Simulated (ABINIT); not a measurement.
## Beyond one shot: CdTe (F-43m)

Wanted: G0W0 and self-consistent gaps of CdTe (F-43m), with the cost of the cycles.

Method: PBE and many-body steps on it, plane waves, in ABINIT 10.8.3.

**Experimental background.**

- Gap 1.48 ± 0.02 eV: direct optical gap from Tauc analysis, 1.5 h deposition; UV-vis diffuse reflectance; film (electrodeposited 1.5 h on FTO, Te-rich) (“Electrodeposition of CdTe Thin Films for Solar Energy Water Splitting”, 2020, pmc:7177234).

- Gap 1.592 eV: near-band-edge L1 bound-exciton energy extrapolated to 0 K (Varshni), slightly below the true gap; temperature-dependent photoluminescence; 0 K; bulk crystal (vertical Bridgman single crystal) (“Photoluminescence characteristics of Cd1-xMnxTe single crystals grown by the vertical Bridgman method”, 2012, pmc:3275455).

- Gap 1.32 ± 0.02 eV: direct optical gap from Tauc analysis, 2.5 h deposition; UV-vis diffuse reflectance; film (electrodeposited 2.5 h on FTO, nearly stoichiometric) (“Electrodeposition of CdTe Thin Films for Solar Energy Water Splitting”, 2020, pmc:7177234).

This is a report of a sequence of runs, with most program output left out.

## (1) Set-up

It takes space group F-43m (No. 216, cubic). The conventional cell has a = 6.480 Å, b = 6.480 Å, c = 6.480 Å, α = 90.00°, β = 90.00°, γ = 90.00°. Cd has 4 Te at 2.81 Å nearest. Te has 4 Cd at 2.81 Å nearest. Farther neighbours and most contacts between anions are not listed.

The cell and positions come from the Crystallography Open Database and are kept as given unless a step says otherwise. Spin-orbit coupling is left out unless a step names it.

## (2) Empty states on the mesh, 4×4×4 mesh, 220 bands

This step: ABINIT 10.8.3; DFT, PBE, plane waves, norm-conserving pseudopotentials.

The sums over transitions need many empty states on a uniform mesh; this step solves for them.

run.abi reads:

```
acell 3*1.0 Angstrom
rprim 
  0.000000000000 3.240000000000 3.240000000000
  3.240000000000 0.000000000000 3.240000000000
  3.240000000000 3.240000000000 0.000000000000
ntypat 2
znucl 48 52
natom 2
typat 1 2
xred 
  0.000000000000 0.000000000000 0.000000000000
  0.250000000000 0.250000000000 0.250000000000
pp_dirpath "pseudos"
pseudos "Cd.upf, Te.upf"
ecut 47
ngkpt 4 4 4
nshiftk 1
shiftk 0 0 0
kptopt 1
chksymbreak 0
iscf -2
irdden 1
istwfk *1
nband 220
nbdbuf 20
tolwfr 1e-09
nstep 60
prtvol 0
indata_prefix "in"
outdata_prefix "out"
tmpdata_prefix "tmp"
```

Run with:

```bash
$ OMP_NUM_THREADS=1 mpirun -n 4 abinit run.abi > log
```

Wall time 2.7 min (4 MPI ranks of Arm Neoverse V1, shared host); peak memory 0.56 GiB.

This step gave:

```
gap                                                           : 0.7704 eV
k of the valence top                                          : 0, 0, 0
k of the conduction bottom                                    : 0, 0, 0
least direct gap                                              : 0.7704 eV
k points computed                                             : 8
lowest point of the top converged band, above the valence top : 100.1589 eV
```

On this mesh the gap is 0.770 eV.

The density comes from a self-consistent run that is not shown.

## (3) Screening, 4×4×4 mesh, 200 bands, screening to 163.3 eV

The RPA dielectric matrix is built and inverted for each q.

This step: RPA screening on PBE, plane waves, norm-conserving pseudopotentials.

Edit run.abi of step 2 so:

```diff
@@ -20,10 +20,11 @@
 chksymbreak 0
-iscf -2
-irdden 1
 istwfk *1
-nband 220
-nbdbuf 20
-tolwfr 1e-09
-nstep 60
-prtvol 0
+occopt 1
+irdwfk 1
+optdriver 3
+nband 200
+ecuteps 6
+inclvkb 2
+awtr 1
+symchi 1
 indata_prefix "in"
```

Run time: 4.6 min. Hardware: 4 MPI ranks; peak memory 2.8 GiB.

Numbers from this step:

```yaml
eps_infinity_with_local_fields_on_this_mesh_along_the_program_s_q_direction: 25.82
the_same_without_local_fields: 27.06
plasma_frequency: 29.86 eV
plane_waves_in_the_screening_matrix: 331
```

Local fields lower ε∞ by 5 %.

## (4) G0W0

The self-energy is evaluated for the states that the input lists, and the levels follow from it, in one-shot runs by the linearised quasiparticle equation.

This step: G0W0 on PBE, plane waves, norm-conserving pseudopotentials.

Edit run.abi of step 3 so:

```diff
@@ -23,8 +23,15 @@
 irdwfk 1
-optdriver 3
+optdriver 4
 nband 200
+gwcalctyp 0
+ecutsigx 47
+symsigma 1
+nkptgw 1
+kptgw 
+  0.0000000000 0.0000000000 0.0000000000
+bdgw 
+  20 26
 ecuteps 6
-inclvkb 2
-awtr 1
-symchi 1
+irdscr 1
+ppmodel 1
 indata_prefix "in"
```

Run time: 22 s. Hardware: 4 MPI ranks; peak memory 2.4 GiB; 87 s of CPU time.

This step gave:

| Quantity | Value |
| --- | --- |
| G0W0 gap on the points computed | 1.542 eV |
| starting gap on the mesh | 0.7704 eV |
| k of the valence top | 0, 0, 0 |
| k of the conduction bottom | 0, 0, 0 |
| Z at the valence top | 0.799 |
| Z at the conduction bottom | 0.811 |
| least direct G0W0 gap on the computed points | 1.542 eV |

The gap on the mesh goes from 0.77 eV to 1.54 eV, a correction of +0.77 eV.

## (5) evGW0, cycle 1

This step: evGW0 on PBE, plane waves, norm-conserving pseudopotentials.

Edit run.abi of step 4 so:

```diff
@@ -25,10 +25,24 @@
 nband 200
-gwcalctyp 0
+gwcalctyp 10
 ecutsigx 47
 symsigma 1
-nkptgw 1
+nkptgw 8
 kptgw 
   0.0000000000 0.0000000000 0.0000000000
+  0.2500000000 0.0000000000 0.0000000000
+  0.5000000000 0.0000000000 0.0000000000
+  0.2500000000 0.2500000000 0.0000000000
+  0.5000000000 0.2500000000 0.0000000000
+  -0.2500000000 0.2500000000 0.0000000000
+  0.5000000000 0.5000000000 0.0000000000
+  -0.2500000000 0.5000000000 0.2500000000
 bdgw 
-  20 26
+  15 27
+  15 27
+  15 27
+  15 27
+  15 27
+  15 27
+  15 27
+  15 27
 ecuteps 6
```

The job ended after 10 min (4 MPI ranks; peak memory 2.8 GiB; 40 min of CPU time).

This step gave:

```yaml
quasiparticle_gap_on_the_mesh: 1.733 eV
gap_of_the_density_functional_on_the_mesh: 0.7704 eV
k_of_the_valence_top: 0, 0, 0
k_of_the_conduction_bottom: 0, 0, 0
z_at_the_valence_top: 0.799
z_at_the_conduction_bottom: 0.811
least_direct_quasiparticle_gap_on_the_computed_points: 1.733 eV
```

Against G0W0 in ABINIT (4×4×4 mesh, 200 bands, screening to 163.3 eV, Godby-Needs plasmon pole), the gap moves by +0.191 eV. This first cycle still uses the starting levels; it takes the full correction, at all points of the mesh, and its linearised value is 1.542 eV.

## (6) evGW0, cycle 2

The corrected levels of the last cycle go back in.

Edit run.abi of step 5 so:

```diff
@@ -50,2 +50,3 @@
 ppmodel 1
+irdqps 1
 indata_prefix "in"
```

Wall time 10 min (4 MPI ranks); peak memory 2.8 GiB; 40 min of CPU time.

This step gave:

| Quantity | Value |
| --- | --- |
| quasiparticle gap on the mesh | 1.63 eV |
| gap of the density functional on the mesh | 0.7704 eV |
| k of the valence top | 0, 0, 0 |
| k of the conduction bottom | 0, 0, 0 |
| least direct quasiparticle gap on the computed points | 1.63 eV |

Against the cycle before, the gap moves by −0.103 eV.

## (7) evGW0, cycle 3

run.abi is that of step 6.

It took 10 min on 4 MPI ranks; peak memory 2.8 GiB; 40 min of CPU time.

This step gave:

```yaml
quasiparticle_gap_on_the_mesh: 1.641 eV
gap_of_the_density_functional_on_the_mesh: 0.7704 eV
k_of_the_valence_top: 0, 0, 0
k_of_the_conduction_bottom: 0, 0, 0
least_direct_quasiparticle_gap_on_the_computed_points: 1.641 eV
```

Against the cycle before, the gap moves by +0.011 eV.

## (8) evGW0, cycle 4

run.abi is that of step 7.

Wall time 10 min (4 MPI ranks); peak memory 2.8 GiB.

Numbers from this step:

```
quasiparticle gap on the mesh                         : 1.639 eV
gap of the density functional on the mesh             : 0.7704 eV
k of the valence top                                  : 0, 0, 0
k of the conduction bottom                            : 0, 0, 0
least direct quasiparticle gap on the computed points : 1.639 eV
```

Against the cycle before, the gap moves by −0.002 eV.

## (9) Screening, 4×4×4 mesh, 200 bands, screening to 163.3 eV

This step: RPA screening on PBE, plane waves, norm-conserving pseudopotentials.

run.abi reads:

```
acell 3*1.0 Angstrom
rprim 
  0.000000000000 3.240000000000 3.240000000000
  3.240000000000 0.000000000000 3.240000000000
  3.240000000000 3.240000000000 0.000000000000
ntypat 2
znucl 48 52
natom 2
typat 1 2
xred 
  0.000000000000 0.000000000000 0.000000000000
  0.250000000000 0.250000000000 0.250000000000
pp_dirpath "pseudos"
pseudos "Cd.upf, Te.upf"
ecut 47
ngkpt 4 4 4
nshiftk 1
shiftk 0 0 0
kptopt 1
chksymbreak 0
istwfk *1
occopt 1
irdwfk 1
optdriver 3
nband 200
ecuteps 6
inclvkb 2
awtr 1
symchi 1
gwcalctyp 10
mbpt_sciss 0.952 eV
nqptdm 1
qptdm 
  0 0 0
indata_prefix "in"
outdata_prefix "out"
tmpdata_prefix "tmp"
```

Elapsed: 37 s, on 4 MPI ranks; peak memory 2.8 GiB; 2.5 min of CPU time.

This step gave:

| Item | Value |
| --- | --- |
| ε∞ with local fields, on this mesh, along the program's q direction | 15.21 |
| the same without local fields | 16.04 |
| plasma frequency | 29.86 eV |
| plane waves in the screening matrix | 331 |

This screening uses the functional's bands under a rigid shift, the mean opening of the cycle before.

## (10) Screening, 4×4×4 mesh, 200 bands, screening to 163.3 eV

This step: RPA screening on PBE from quasiparticle energies, plane waves, norm-conserving pseudopotentials.

Edit run.abi of step 9 so:

```diff
@@ -29,7 +29,13 @@
 symchi 1
+irdqps 1
 gwcalctyp 10
-mbpt_sciss 0.952 eV
-nqptdm 1
+nqptdm 7
 qptdm 
-  0 0 0
+  0.2500000000 0.0000000000 0.0000000000
+  0.5000000000 0.0000000000 0.0000000000
+  0.2500000000 0.2500000000 0.0000000000
+  0.5000000000 0.2500000000 0.0000000000
+  -0.2500000000 0.2500000000 0.0000000000
+  0.5000000000 0.5000000000 0.0000000000
+  -0.2500000000 0.5000000000 0.2500000000
 indata_prefix "in"
```

mrgscr.stdin reads:

```
2
merged
q0_SCR
out_SCR
1
```

Run with:

```bash
$ OMP_NUM_THREADS=1 mpirun -n 4 abinit run.abi > log; mrgscr < mrgscr.stdin
```

Run time: 3.8 min. Hardware: 4 MPI ranks; peak memory 2.7 GiB.

This step gave:

| Property | Result |
| --- | --- |
| plasma frequency | 29.86 eV |
| plane waves in the screening matrix | 331 |

This screening reads the quasiparticle levels of the cycle before.

## (11) evGW, cycle 1

This step: evGW on PBE, plane waves, norm-conserving pseudopotentials.

Edit run.abi of step 10 so:

```diff
@@ -23,12 +23,10 @@
 irdwfk 1
-optdriver 3
+optdriver 4
 nband 200
-ecuteps 6
-inclvkb 2
-awtr 1
-symchi 1
-irdqps 1
 gwcalctyp 10
-nqptdm 7
-qptdm 
+ecutsigx 47
+symsigma 1
+nkptgw 8
+kptgw 
+  0.0000000000 0.0000000000 0.0000000000
   0.2500000000 0.0000000000 0.0000000000
@@ -40,2 +38,15 @@
   -0.2500000000 0.5000000000 0.2500000000
+bdgw 
+  15 27
+  15 27
+  15 27
+  15 27
+  15 27
+  15 27
+  15 27
+  15 27
+ecuteps 6
+irdscr 1
+ppmodel 1
+irdqps 1
 indata_prefix "in"
```

Run with:

```bash
$ OMP_NUM_THREADS=1 mpirun -n 4 abinit run.abi > log
```

Wall time 10 min (4 MPI ranks); peak memory 2.8 GiB.

This step gave:

```yaml
quasiparticle_gap_on_the_mesh: 1.79 eV
gap_of_the_density_functional_on_the_mesh: 0.7704 eV
k_of_the_valence_top: 0, 0, 0
k_of_the_conduction_bottom: 0, 0, 0
least_direct_quasiparticle_gap_on_the_computed_points: 1.79 eV
```

Against G0W0 in ABINIT (4×4×4 mesh, 200 bands, screening to 163.3 eV, Godby-Needs plasmon pole), the gap moves by +0.248 eV.

## (12) Screening, 4×4×4 mesh, 200 bands, screening to 163.3 eV

This step: RPA screening on PBE, plane waves, norm-conserving pseudopotentials.

run.abi reads:

```
acell 3*1.0 Angstrom
rprim 
  0.000000000000 3.240000000000 3.240000000000
  3.240000000000 0.000000000000 3.240000000000
  3.240000000000 3.240000000000 0.000000000000
ntypat 2
znucl 48 52
natom 2
typat 1 2
xred 
  0.000000000000 0.000000000000 0.000000000000
  0.250000000000 0.250000000000 0.250000000000
pp_dirpath "pseudos"
pseudos "Cd.upf, Te.upf"
ecut 47
ngkpt 4 4 4
nshiftk 1
shiftk 0 0 0
kptopt 1
chksymbreak 0
istwfk *1
occopt 1
irdwfk 1
optdriver 3
nband 200
ecuteps 6
inclvkb 2
awtr 1
symchi 1
gwcalctyp 10
mbpt_sciss 1.133 eV
nqptdm 1
qptdm 
  0 0 0
indata_prefix "in"
outdata_prefix "out"
tmpdata_prefix "tmp"
```

Elapsed: 37 s, on 4 MPI ranks; peak memory 2.8 GiB.

Numbers from this step:

- ε∞ with local fields, on this mesh, along the program's q direction: 14.28
- the same without local fields: 15.06
- plasma frequency: 29.86 eV
- plane waves in the screening matrix: 331

This screening uses the functional's bands under a rigid shift, the mean opening of the cycle before.

## (13) Screening, 4×4×4 mesh, 200 bands, screening to 163.3 eV

This step: RPA screening on PBE from quasiparticle energies, plane waves, norm-conserving pseudopotentials.

Edit run.abi of step 12 so:

```diff
@@ -29,7 +29,13 @@
 symchi 1
+irdqps 1
 gwcalctyp 10
-mbpt_sciss 1.133 eV
-nqptdm 1
+nqptdm 7
 qptdm 
-  0 0 0
+  0.2500000000 0.0000000000 0.0000000000
+  0.5000000000 0.0000000000 0.0000000000
+  0.2500000000 0.2500000000 0.0000000000
+  0.5000000000 0.2500000000 0.0000000000
+  -0.2500000000 0.2500000000 0.0000000000
+  0.5000000000 0.5000000000 0.0000000000
+  -0.2500000000 0.5000000000 0.2500000000
 indata_prefix "in"
```

mrgscr.stdin is that of step 10.

Run with:

```bash
$ OMP_NUM_THREADS=1 mpirun -n 4 abinit run.abi > log; mrgscr < mrgscr.stdin
```

Run time: 3.7 min. Hardware: 4 MPI ranks; peak memory 2.7 GiB.

This step gave:

```yaml
plasma_frequency: 29.86 eV
plane_waves_in_the_screening_matrix: 331
```

This screening reads the quasiparticle levels of the cycle before.

## (14) evGW, cycle 2

This step: evGW on PBE, plane waves, norm-conserving pseudopotentials.

Edit run.abi of step 13 so:

```diff
@@ -23,12 +23,10 @@
 irdwfk 1
-optdriver 3
+optdriver 4
 nband 200
-ecuteps 6
-inclvkb 2
-awtr 1
-symchi 1
-irdqps 1
 gwcalctyp 10
-nqptdm 7
-qptdm 
+ecutsigx 47
+symsigma 1
+nkptgw 8
+kptgw 
+  0.0000000000 0.0000000000 0.0000000000
   0.2500000000 0.0000000000 0.0000000000
@@ -40,2 +38,15 @@
   -0.2500000000 0.5000000000 0.2500000000
+bdgw 
+  15 27
+  15 27
+  15 27
+  15 27
+  15 27
+  15 27
+  15 27
+  15 27
+ecuteps 6
+irdscr 1
+ppmodel 1
+irdqps 1
 indata_prefix "in"
```

Run with:

```bash
$ OMP_NUM_THREADS=1 mpirun -n 4 abinit run.abi > log
```

Elapsed: 10 min, on 4 MPI ranks; peak memory 2.8 GiB; 40 min of CPU time.

Numbers from this step:

```
quasiparticle gap on the mesh                         : 1.804 eV
gap of the density functional on the mesh             : 0.7704 eV
k of the valence top                                  : 0, 0, 0
k of the conduction bottom                            : 0, 0, 0
least direct quasiparticle gap on the computed points : 1.804 eV
```

Against the cycle before, the gap moves by +0.014 eV.

[end of part 1 of 2]

[Paths, hosts, dates, memory and timing lines, banners, echoed tables and standing remarks are left out of the program output.]

[Logs are printed without paths, hosts, clocks, repeated set-up lines and the standing remarks that a program may print on its own settings, such as how far it seeks lower states.]

[Runs of the session that timed out or met a known fault of the program may be left out.]

[Hosts, paths, dates, database ids (printed as entryN), source tags and the programs' standing remarks are cut or masked in the printed files.]

[G0W0 gaps are taken among the corrected bands and points alone; a level outside them can change the order at an edge.]

[Where the unnamed code stands beside ABINIT at settings called matched, ABINIT's density can come from a denser mesh and the files from another edition; pairs whose starting gaps differed by over 0.03 eV were left out, so agreement reads better than it is.]
